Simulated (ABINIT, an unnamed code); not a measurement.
Two runs on PtSeS (P3m1).

Symmetry: P3m1, No. 156, trigonal system. Conventional cell: a = 3.682 Å, b = 3.682 Å, c = 5.426 Å, α = 90.00°, β = 90.00°, γ = 120.00°. Nearest to Pt lie 3 S at 2.44 Å and 3 Se at 2.51 Å. Se has 3 Pt at 2.51 Å nearest. Nearest to S lie 3 Pt at 2.44 Å. Farther neighbours and most contacts between anions are not listed.

```
Pt Se S
1.0
     3.68248    0.00000    0.00000
    -1.84124    3.18912    0.00000
     0.00000    0.00000    5.42638
Pt Se S
1 1 1
Direct
  0.33333 0.66667 0.00807
  0.00000 0.00000 0.76167
  0.66667 0.33333 0.23026
```

The cell and positions are those that the Materials Project relaxed with its own functionals (PBE, PBE+U or r2SCAN), kept fixed. Spin-orbit coupling is left out unless a run names it.

The first (ABINIT, G0W0 on LDA, norm-conserving files, 3×3×2 mesh, 62 bands, screening to 114.3 eV, Godby-Needs plasmon pole) moved the gap on the mesh from 0.39 eV to 1.40 eV.

What gap does the second give (unnamed code, G0W0 on LDA, norm-conserving files, 3×3×2 mesh, 62 bands, screening to 114.29 eV, contour deformation)?

1.39 eV, that is −0.02 eV from the first. These two treatments agree here; that need not hold for other pole counts or grids.

In the G0W0 run levels were corrected at 2 k points alone, so a gap called «on the mesh» is the least over those, and an edge elsewhere would be missed.

The 3×3×2 mesh is coarse for this cell (its supercell is 11 Å along the shortest edge). The RPA ε∞ on it, from the LDA start, is 7.83 and 14.96; such meshes misread the long-range screening, most where the gap is narrow.

Wall times in the study that this comes from, which may hold more runs than are used here (LDA, PtSeS, 3 atoms), on shared hosts:

| program | run | k-mesh | cutoff | bands | empty bands | screening cutoff | frequencies | hardware | wall time |
| --- | --- | --- | --- | --- | --- | --- | --- | --- | --- |
| unnamed code | G0W0 | 3×3×2 | 1061.2 eV | – | 42 | 114.3 eV | contour deformation | 4 threads of Arm Neoverse N1 | 8.4 s |

Each time is that of one step. Some steps read the files of earlier runs, which need not all be listed here.

[Paths, hosts, dates, memory and timing lines, banners, echoed tables and standing remarks are left out of the program output.]

[Logs are printed without paths, hosts, clocks, repeated set-up lines and the standing remarks that a program may print on its own settings, such as how far it seeks lower states.]

[Runs of the session that timed out or met a known fault of the program may be left out.]

[Hosts, paths, dates, database ids (printed as entryN), source tags and the programs' standing remarks are cut or masked in the printed files.]

[G0W0 gaps are taken among the corrected bands and points alone; a level outside them can change the order at an edge.]

[Where the unnamed code stands beside ABINIT at settings called matched, ABINIT's density can come from a denser mesh and the files from another edition; pairs whose starting gaps differed by over 0.03 eV were left out, so agreement reads better than it is.]
